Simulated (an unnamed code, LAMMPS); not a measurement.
**An extra electron or hole in glassy 68TiO2-32SiO2 (mol %) (84 atoms)**

Does an extra electron or hole in glassy 68TiO2-32SiO2 (mol %) (84 atoms) stay spread out, or do the atoms trap it?

Program: the unnamed code. Level of theory: Kohn-Sham DFT, PBE, PAW (set soft_1), plane waves. Results are calculated unless marked as measured.

### Step 1. Set-up

The cell holds 84 atoms: 19 Ti, 9 Si and 56 O. Cell: a = 10.481 Å, b = 10.481 Å, c = 10.481 Å, α = 90.0°, β = 90.0°, γ = 90.0°. 84 atoms (19 Ti, 9 Si, 56 O) placed at random at 3.07 g/cm³, melted at 4000 K for 10 ps at fixed volume with the Morse and Coulomb pair potential with partial charges (Pedone, Malavasi, Menziani, Cormack and Segre, J. Phys. Chem. B 110, 11780 (2006)). Quenched from 4000 K to 300 K at 10 K/ps and fixed volume, held 10 ps at zero pressure.

What the set-up can't give: The quench rate of 10 K/ps is many orders above laboratory rates, so the cell is likely richer in defects and strain than a real sample. The starting topology of bonds comes from the classical model, and needn't be the one that DFT or experiment would give. Sampling is at Γ alone, for a cell whose shortest periodic width is 10 Å.

### Step 2. Single point at the start

The forces at the start show how far the geometry lies from a minimum of this functional.

The input, input.yaml:

```yaml
crystal:
  lattice:
    - [10.48081, 0.0, 0.0]
    - [0.0, 10.48081, 0.0]
    - [0.0, 0.0, 10.48081]
  atoms:
    - { symbol: Ti, position: [0.32624, 0.82516, 0.90412] }
    - { symbol: Ti, position: [0.69018, 0.02924, 0.10551] }
    - { symbol: Ti, position: [0.65011, 0.93212, 0.42322] }
    - { symbol: Ti, position: [0.6892, 0.67086, 0.57249] }
    - { symbol: Ti, position: [0.3782, 0.66264, 0.19406] }
    - { symbol: Ti, position: [0.0516, 0.42382, 0.32926] }
    - { symbol: Ti, position: [0.9964, 0.12947, 0.03487] }
    - { symbol: Ti, position: [0.20288, 0.1391, 0.3083] }
    - { symbol: Ti, position: [0.73782, 0.36954, 0.22757] }
    - { symbol: Ti, position: [0.37264, 0.95776, 0.52708] }
    - { symbol: Ti, position: [0.38439, 0.12062, 0.03385] }
    - { symbol: Ti, position: [0.22527, 0.6825, 0.63779] }
    - { symbol: Ti, position: [0.43602, 0.44709, 0.56699] }
    - { symbol: Ti, position: [0.63367, 0.90429, 0.80844] }
    - { symbol: Ti, position: [0.89204, 0.68894, 0.01567] }
    - { symbol: Ti, position: [0.07298, 0.75383, 0.28374] }
    - { symbol: Ti, position: [0.03169, 0.23353, 0.58454] }
    - { symbol: Ti, position: [0.66912, 0.45453, 0.90482] }
    - { symbol: Ti, position: [0.34938, 0.52946, 0.89679] }
    - { symbol: Si, position: [0.30499, 0.38547, 0.16701] }
    - { symbol: Si, position: [0.95849, 0.51453, 0.64358] }
    - { symbol: Si, position: [0.5753, 0.22864, 0.44543] }
    - { symbol: Si, position: [0.0216, 0.89985, 0.82534] }
    - { symbol: Si, position: [0.95283, 0.95401, 0.52386] }
    - { symbol: Si, position: [0.31852, 0.2041, 0.73338] }
    - { symbol: Si, position: [0.04626, 0.42606, 0.92101] }
    - { symbol: Si, position: [0.73038, 0.20748, 0.70921] }
    - { symbol: Si, position: [0.68334, 0.66772, 0.26139] }
    - { symbol: O, position: [0.69306, 0.40638, 0.06833] }
    - { symbol: O, position: [0.37594, 0.50466, 0.24509] }
    - { symbol: O, position: [0.50968, 0.86248, 0.50563] }
    - { symbol: O, position: [0.87564, 0.20223, 0.66797] }
    - { symbol: O, position: [0.82989, 0.57068, 0.60627] }
    - { symbol: O, position: [0.35401, 0.67323, 0.01553] }
    - { symbol: O, position: [0.02194, 0.08778, 0.48954] }
    - { symbol: O, position: [0.55268, 0.08276, 0.45561] }
    - { symbol: O, position: [0.78282, 0.69331, 0.15306] }
    - { symbol: O, position: [0.15585, 0.28228, 0.39082] }
    - { symbol: O, position: [0.32119, 0.66758, 0.78668] }
    - { symbol: O, position: [0.51999, 0.51532, 0.86275] }
    - { symbol: O, position: [0.54937, 0.12579, 0.0669] }
    - { symbol: O, position: [0.32824, 0.95642, 0.02858] }
    - { symbol: O, position: [0.46367, 0.8819, 0.81872] }
    - { symbol: O, position: [0.6811, 0.92588, 0.97272] }
    - { symbol: O, position: [0.16724, 0.21825, 0.68744] }
    - { symbol: O, position: [0.16337, 0.41458, 0.19368] }
    - { symbol: O, position: [0.89844, 0.35072, 0.27421] }
    - { symbol: O, position: [0.53898, 0.70694, 0.22418] }
    - { symbol: O, position: [0.68582, 0.79214, 0.69332] }
    - { symbol: O, position: [0.68944, 0.51886, 0.29422] }
    - { symbol: O, position: [0.19066, 0.45883, 0.87768] }
    - { symbol: O, position: [0.3674, 0.41721, 0.03587] }
    - { symbol: O, position: [0.34266, 0.17151, 0.88096] }
    - { symbol: O, position: [0.77102, 0.59408, 0.90163] }
    - { symbol: O, position: [0.65484, 0.26247, 0.57374] }
    - { symbol: O, position: [0.98618, 0.91173, 0.66896] }
    - { symbol: O, position: [0.00415, 0.02971, 0.8991] }
    - { symbol: O, position: [0.67014, 0.07045, 0.75236] }
    - { symbol: O, position: [0.70528, 0.73574, 0.40987] }
    - { symbol: O, position: [0.65493, 0.25501, 0.31911] }
    - { symbol: O, position: [0.24616, 0.74064, 0.25456] }
    - { symbol: O, position: [0.0366, 0.59069, 0.33736] }
    - { symbol: O, position: [0.39028, 0.33314, 0.69188] }
    - { symbol: O, position: [0.01096, 0.85, 0.40863] }
    - { symbol: O, position: [0.3057, 0.55414, 0.56532] }
    - { symbol: O, position: [0.9711, 0.43461, 0.77784] }
    - { symbol: O, position: [0.26287, 0.8342, 0.57341] }
    - { symbol: O, position: [0.56485, 0.55808, 0.55984] }
    - { symbol: O, position: [0.45916, 0.3254, 0.44821] }
    - { symbol: O, position: [0.99635, 0.40243, 0.53584] }
    - { symbol: O, position: [0.00706, 0.77195, 0.13064] }
    - { symbol: O, position: [0.32062, 0.22842, 0.18807] }
    - { symbol: O, position: [0.36368, 0.08039, 0.64839] }
    - { symbol: O, position: [0.93814, 0.7975, 0.89115] }
    - { symbol: O, position: [0.80141, 0.96676, 0.49794] }
    - { symbol: O, position: [0.83208, 0.11855, 0.09153] }
    - { symbol: O, position: [0.0236, 0.28333, 0.97887] }
    - { symbol: O, position: [0.66675, 0.95507, 0.25644] }
    - { symbol: O, position: [0.28494, 0.03396, 0.39209] }
    - { symbol: O, position: [0.0735, 0.62162, 0.64482] }
    - { symbol: O, position: [0.09915, 0.10805, 0.17151] }
    - { symbol: O, position: [0.70817, 0.31911, 0.81012] }
    - { symbol: O, position: [0.17284, 0.86344, 0.83883] }
    - { symbol: O, position: [0.98486, 0.53747, 0.00354] }
kpoints:
  mp_grid: { grid: [1, 1, 1] }
hamiltonian:
  xc: pbe
  pseudopotentials: { kind: paw, paw: { folder: soft_1 } }
scf:
  occupations: { method: fixed }
output:
  forces: true
```

Started as:

```bash
$ dft run input.yaml --threads 4 --pin off --max-ram 8192MiB --backend cpu --events-out ev --progress --plain --runs-dir out
```

Numbers of over 12 decimals in the logs are rounded to 6 here.

The program printed:

```text
Engine: dft, x86_64-unknown-linux-gnu
Pseudopotentials: kind: paw
Pseudopotential: Ti, paw, valence charge 12, recommended cutoff 420 eV (normal), soft_1/Ti.paw
Pseudopotential: Si, paw, valence charge 4, recommended cutoff 420 eV (normal), soft_1/Si.paw
Pseudopotential: O, paw, valence charge 6, recommended cutoff 420 eV (normal), soft_1/O.paw
[... 5 lines on functional and potentials left out ...]
Crystal: 84 atoms, lattice volume = 1151.290 Å³
Basis set: ecut = 420 eV, 22575 PW (Γ), exchange–correlation on 144×144×144 points (8 copies of the dense FFT grid, shifted against one another)
Bands: 384, of which v1, the nominal top of the filled ones, is band 300 counted from 1 (299 counted from 0)
Symmetry: 1 space group operations
Space group: P1 (ITA 1), of the structure as read, at distance tolerance 1.0e-4 Å
k-points: 1
[... 7 lines on functional and potentials left out ...]
Initial density: superposition of atomic densities (chi_scale 0.1, normalization cell, long waves kept (reshape's long-wave potential 0.66 eV rms))
Initial wavefunctions: pseudopotential atomic-orbital guess
Functional: x = pbe(κ = 0.804, μ = 0.219515), c = pbe(β = 0.066725)
SCF iter   1: F=—  HF=-85123.725182 eV  |F-HF|=—  |Δ(HF+E_count)|=         —  Δρ=8.26e-2  dr2=1.32e2  ethr=3.10e-3  ⟨swp⟩=4.0  Hψ=1093  notcnv=0  defer=79
preconditioner: auto → Resta (q_TF=auto, 2.447 Å⁻¹)  ε∞=6.2  [insulator: Δε(μ)=0.474 eV  Ē_g=10.139 eV  n_scr=256 (ndim 8)  ℏωp=23.2 eV  f_vac=0.027  ε∞_Penn≈6.2]
SCF iter   2: F=—  HF=-85095.064293 eV  |F-HF|=—  |Δ(HF+E_count)|=    2.87e1  Δρ=4.02e-2  dr2=2.52e1  ethr=3.10e-3  ⟨swp⟩=3.0  Hψ=944  notcnv=0  defer=79
SCF iter   3: F=—  HF=-85090.840967 eV  |F-HF|=—  |Δ(HF+E_count)|=    4.22e0  Δρ=2.80e-2  dr2=1.06e1  ethr=3.10e-3  ⟨swp⟩=3.0  Hψ=629  notcnv=0  defer=81
SCF iter   4: F=—  HF=-85089.542267 eV  |F-HF|=—  |Δ(HF+E_count)|=    1.30e0  Δρ=9.66e-3  dr2=1.46e0  ethr=1.76e-3  ⟨swp⟩=4.0  Hψ=505  notcnv=0  defer=82
SCF iter   5: F=—  HF=-85089.678518 eV  |F-HF|=—  |Δ(HF+E_count)|=   1.36e-1  Δρ=6.87e-3  dr2=5.36e-1  ethr=2.43e-4  ⟨swp⟩=3.0  Hψ=594  notcnv=0  defer=80
SCF iter   6: F=—  HF=-85089.671989 eV  |F-HF|=—  |Δ(HF+E_count)|=   6.53e-3  Δρ=2.36e-3  dr2=8.05e-2  ethr=8.93e-5  ⟨swp⟩=4.0  Hψ=499  notcnv=0  defer=82
SCF iter   7: F=—  HF=-85089.741631 eV  |F-HF|=—  |Δ(HF+E_count)|=   6.96e-2  Δρ=1.80e-3  dr2=4.02e-2  ethr=1.34e-5  ⟨swp⟩=3.0  Hψ=530  notcnv=0  defer=82
SCF iter   8: F=—  HF=-85089.743872 eV  |F-HF|=—  |Δ(HF+E_count)|=   2.24e-3  Δρ=6.44e-4  dr2=5.91e-3  ethr=6.70e-6  ⟨swp⟩=3.0  Hψ=489  notcnv=0  defer=82
SCF iter   9: F=—  HF=-85089.746609 eV  |F-HF|=—  |Δ(HF+E_count)|=   2.74e-3  Δρ=3.64e-4  dr2=1.64e-3  ethr=9.85e-7  ⟨swp⟩=3.0  Hψ=526  notcnv=0  defer=82
SCF iter  10: F=—  HF=-85089.746779 eV  |F-HF|=—  |Δ(HF+E_count)|=   1.70e-4  Δρ=1.40e-4  dr2=2.94e-4  ethr=2.73e-7  ⟨swp⟩=2.0  Hψ=588  notcnv=0  defer=82
SCF iter  11: F=—  HF=-85089.747046 eV  |F-HF|=—  |Δ(HF+E_count)|=   2.67e-4  Δρ=7.95e-5  dr2=9.04e-5  ethr=4.90e-8  ⟨swp⟩=2.0  Hψ=588  notcnv=0  defer=82
SCF iter  12: F=—  HF=-85089.749008 eV  |F-HF|=—  |Δ(HF+E_count)|=   1.96e-3  Δρ=5.91e-5  dr2=4.66e-5  ethr=1.51e-8  ⟨swp⟩=2.0  Hψ=684  notcnv=0  defer=80
SCF iter  13: F=—  HF=-85089.749016 eV  |F-HF|=—  |Δ(HF+E_count)|=   7.61e-6  Δρ=1.52e-5  dr2=3.71e-6  ethr=7.77e-9  ⟨swp⟩=2.0  Hψ=496  notcnv=0  defer=80
SCF iter  14: F=—  HF=-85089.749019 eV  |F-HF|=—  |Δ(HF+E_count)|=   3.14e-6  Δρ=1.08e-5  dr2=1.64e-6  ethr=6.18e-10  ⟨swp⟩=2.0  Hψ=485  notcnv=0  defer=80
SCF iter  15: F=—  HF=-85089.749019 eV  |F-HF|=—  |Δ(HF+E_count)|=   5.30e-7  Δρ=5.42e-6  dr2=4.16e-7  ethr=2.74e-10  ⟨swp⟩=2.0  Hψ=490  notcnv=0  defer=80
SCF iter  16: F=—  HF=-85089.749020 eV  |F-HF|=—  |Δ(HF+E_count)|=   1.53e-7  Δρ=2.80e-6  dr2=1.19e-7  ethr=6.94e-11  ⟨swp⟩=2.0  Hψ=485  notcnv=0  defer=80
SCF iter  17: F=-85089.749020 eV  HF=-85089.749020 eV  |F-HF|=1.17e-8  |Δ(HF+E_count)|=   1.77e-8  Δρ=1.88e-6  dr2=5.34e-8  ethr=1.67e-11  ⟨swp⟩=4.0  Hψ=1144  notcnv=0
SCF 1 converged in 17 iterations: F = -85089.749020 eV  dr2 = 5.34e-8
  greatest PAW one-centre occupation: 0.999 electrons in one spin orbital (limit 2), on the Ti atom at site 14 (counted from 0), in its partial waves of l = 0
SCF converged after 17 iterations
Free energy (F): -85089.749020 eV
Harris-Foulkes:  -85089.749020 eV  (|F-HF|=1.17e-8)
Internal energy: -85089.749020 eV  (E = F + TS)
E sigma→0 (E₀):  -85089.749020 eV
Fermi energy:    4.665484 eV
--- Per-component energies (eV) ---
  E_band       = -6176.094141
  E_kinetic    = 15246.799002
  E_local      = -52584.940587  (includes V_loc(G=0)·N_el)
  E_nonlocal   = 4248.853331
  E_hartree    = 20494.955210
  E_xc         = -6746.750058
  E_vxc        = -8336.052830  (∫ρ·V_xc dr)
  E_paw        = -33520.368456  (= ΣΔE_a)
  E_vpaw       = -5740.694863  (= ΣTr[D̂ρ^β])
  E_aug_tail   = 0.042469  (compensation charges beyond the density's cutoff)
  E_ewald      = -32228.339930
  E_smearing   = -0.000000  (= −TS)
  E_closure    = 0.000000  (closes the sum)
  Σ components = -85089.749020   (vs F -85089.749020, Δ=0.00e0)
--- Forces (eV/Å), atoms counted from 1 ---
  atom   1  Ti     0.10399953    -0.48169964     0.69837705
  atom   2  Ti    -0.75033125     0.58009322    -0.54935114
  atom   3  Ti    -0.05874084     0.71081686     0.55797010
  atom   4  Ti     0.80556206    -0.99939784     0.25102805
  atom   5  Ti     0.56897442    -0.13245491    -1.21997554
  atom   6  Ti    -1.43783725    -1.56058939    -0.23967114
  atom   7  Ti    -0.71144062    -0.12809391     1.35326205
  atom   8  Ti    -2.53563086     3.66577862    -2.06823474
  atom   9  Ti    -0.17994400     1.12771261    -0.51246346
  atom  10  Ti    -0.47444083     1.20347264     0.54126946
  atom  11  Ti    -0.36316150    -0.71439030     1.92222058
  atom  12  Ti     1.80492137     0.39771758     1.27545181
  atom  13  Ti     0.02182629    -1.29821667     0.23906710
  atom  14  Ti    -0.25167052     2.52561276    -0.11359854
[...]
atom  83  O     -0.18502779    -0.07505920    -0.62188909
  atom  84  O      0.12349111     0.76102608     1.33415200
  max |Σ_I F_I| component: 6.74e-5 eV/Å
```

It took 16 s on 4 threads of AMD EPYC 9R14 (Zen 4), shared host; peak memory 1.6 GiB; 38 s of CPU time.

In the SCF lines HF is the Harris–Foulkes energy and dr2 the Hartree energy of the density residual, in eV; the loop may stop once dr2 is under the threshold and the program's other checks hold. Hψ counts applications of the Hamiltonian.

The r.m.s. force at the start is 1.1 eV/Å.

### Step 3. Relaxation

The atoms are relaxed in the fixed cell, aiming at the force tolerance of the input.

The input, input.yaml:

```yaml
crystal:
  lattice:
    - [10.48081, 0.0, 0.0]
    - [0.0, 10.48081, 0.0]
    - [0.0, 0.0, 10.48081]
  atoms:
    [... the 84 atom lines of step 2 ...]
kpoints:
  mp_grid: { grid: [1, 1, 1] }
hamiltonian:
  xc: pbe
  pseudopotentials: { kind: paw, paw: { folder: soft_1 } }
scf:
  occupations: { method: fixed }
output:
  forces: true
relax:
  f_tol: 0.05
  max_steps: 120
```

The program printed:

```text
[...]
Crystal: 84 atoms, lattice volume = 1151.290 Å³
Basis set: ecut = 420 eV, 22575 PW (Γ), exchange–correlation on 144×144×144 points (8 copies of the dense FFT grid, shifted against one another)
Bands: 384, of which v1, the nominal top of the filled ones, is band 300 counted from 1 (299 counted from 0)
Symmetry: 1 space group operations
[...]
k-points: 1
[...]
SCF iter   1: F=—  HF=-85123.725182 eV  |F-HF|=—  |Δ(HF+E_count)|=         —  Δρ=8.26e-2  dr2=1.32e2  ethr=3.10e-3  ⟨swp⟩=4.0  Hψ=1093  notcnv=0  defer=79
[...]
SCF iter  11: F=—  HF=-85089.748979 eV  |F-HF|=—  |Δ(HF+E_count)|=   2.51e-4  Δρ=7.84e-5  dr2=8.84e-5  ethr=4.92e-8  ⟨swp⟩=2.0  Hψ=588  notcnv=0  defer=82
SCF iter  12: F=-85089.748992 eV  HF=-85089.749009 eV  |F-HF|=1.66e-5  |Δ(HF+E_count)|=   2.92e-5  Δρ=5.88e-5  dr2=4.63e-5  ethr=1.04e-8  ⟨swp⟩=4.0  Hψ=1156  notcnv=0
SCF 1 converged in 12 iterations: F = -85089.748992 eV  dr2 = 4.63e-5
[...]
relax step   1: F+E_penalty+E_count = -85089.74899189 eV  Δ(F+E_penalty+E_count) = +0.000e0 eV  max|allowed force component| = 3.665e0 eV/Å  Δτ_max = 0.0000 Å  (12 SCF iters, dr2 threshold 6.25e-5 eV, accepted)
[...]
relax step   2: F+E_penalty+E_count = -85093.24229067 eV  Δ(F+E_penalty+E_count) = -3.493e0 eV  max|allowed force component| = 2.720e0 eV/Å  Δτ_max = 0.1624 Å  (8 SCF iters, dr2 threshold 1.00e-4 eV, accepted)
[...]
relax step   3: F+E_penalty+E_count = -85095.16535487 eV  Δ(F+E_penalty+E_count) = -1.923e0 eV  max|allowed force component| = 9.312e-1 eV/Å  Δτ_max = 0.2000 Å  (8 SCF iters, dr2 threshold 1.00e-4 eV, accepted)
relax step   4: F+E_penalty+E_count = -85095.26339821 eV  Δ(F+E_penalty+E_count) = -9.804e-2 eV  max|allowed force component| = 6.338e-1 eV/Å  Δτ_max = 0.2000 Å  (8 SCF iters, dr2 threshold 1.00e-4 eV, accepted)
relax step   5: F+E_penalty+E_count = -85095.41893705 eV  Δ(F+E_penalty+E_count) = -1.555e-1 eV  max|allowed force component| = 2.860e-1 eV/Å  Δτ_max = 0.1733 Å  (8 SCF iters, dr2 threshold 4.71e-5 eV, accepted)
relax step   6: F+E_penalty+E_count = -85095.40382075 eV  Δ(F+E_penalty+E_count) = +1.512e-2 eV  max|allowed force component| = 1.935e-1 eV/Å  Δτ_max = 0.2000 Å  (8 SCF iters, dr2 threshold 1.67e-5 eV, rejected (line search))
relax step   7: F+E_penalty+E_count = -85095.42965739 eV  Δ(F+E_penalty+E_count) = -1.072e-2 eV  max|allowed force component| = 3.484e-1 eV/Å  Δτ_max = 0.0841 Å  (12 SCF iters, accepted)
relax step   8: F+E_penalty+E_count = -85095.46120732 eV  Δ(F+E_penalty+E_count) = -3.155e-2 eV  max|allowed force component| = 5.343e-2 eV/Å  Δτ_max = 0.0332 Å  (7 SCF iters, dr2 threshold 2.47e-5 eV, accepted)
[...]
relax step   9: F+E_penalty+E_count = -85095.46270825 eV  Δ(F+E_penalty+E_count) = -1.501e-3 eV  max|allowed force component| = 2.231e-2 eV/Å  Δτ_max = 0.0169 Å  (9 SCF iters, accepted)
SCF converged after 9 iterations
Free energy (F): -85095.462708 eV
[...]
Internal energy: -85095.462708 eV  (E = F + TS)
E sigma→0 (E₀):  -85095.462708 eV
Fermi energy:    4.148236 eV
[...]
Σ components = -85095.462708   (vs F -85095.462708, Δ=0.00e0)
--- Forces (eV/Å), atoms counted from 1 ---
  atom   1  Ti     0.00549759     0.00458540    -0.00059152
  atom   2  Ti    -0.00201917    -0.01210917     0.01553546
  atom   3  Ti     0.00019192    -0.00281381     0.00731477
  atom   4  Ti    -0.00754203     0.00330829    -0.01237133
[...]
atom  84  O      0.00075380    -0.00166564    -0.00021793
  max |Σ_I F_I| component: 1.03e-4 eV/Å
--- Relaxed structure (9 steps of the walk, 8 accepted, 0 SCFs on fresh bases) ---
  F+E_penalty+E_count = -85095.46270825 eV   max|allowed force component| = 2.231e-2 eV/Å
  atoms:
    - { symbol: Ti, position: [0.324542, 0.826716, 0.913444] }
    - { symbol: Ti, position: [0.682820, 0.033797, 0.095173] }
    - { symbol: Ti, position: [0.658900, 0.929817, 0.417885] }
    - { symbol: Ti, position: [0.680200, 0.675187, 0.575802] }
[...]
- { symbol: O, position: [1.010055, 0.554851, 0.000637914] }
```

The job ended after 54 s (4 threads; peak memory 1.5 GiB).

The relaxation converged after 9 steps, 5.71 eV below its start, with a largest force component of 0.022 eV/Å.

(Continued in part 2 of 4.)

[Logs are printed without paths, hosts, clocks, repeated set-up lines and the standing remarks that a program may print on its own settings, such as how far it seeks lower states.]

[Hosts, paths, dates, database ids (printed as entryN), source tags and the programs' standing remarks are cut or masked in the printed files.]
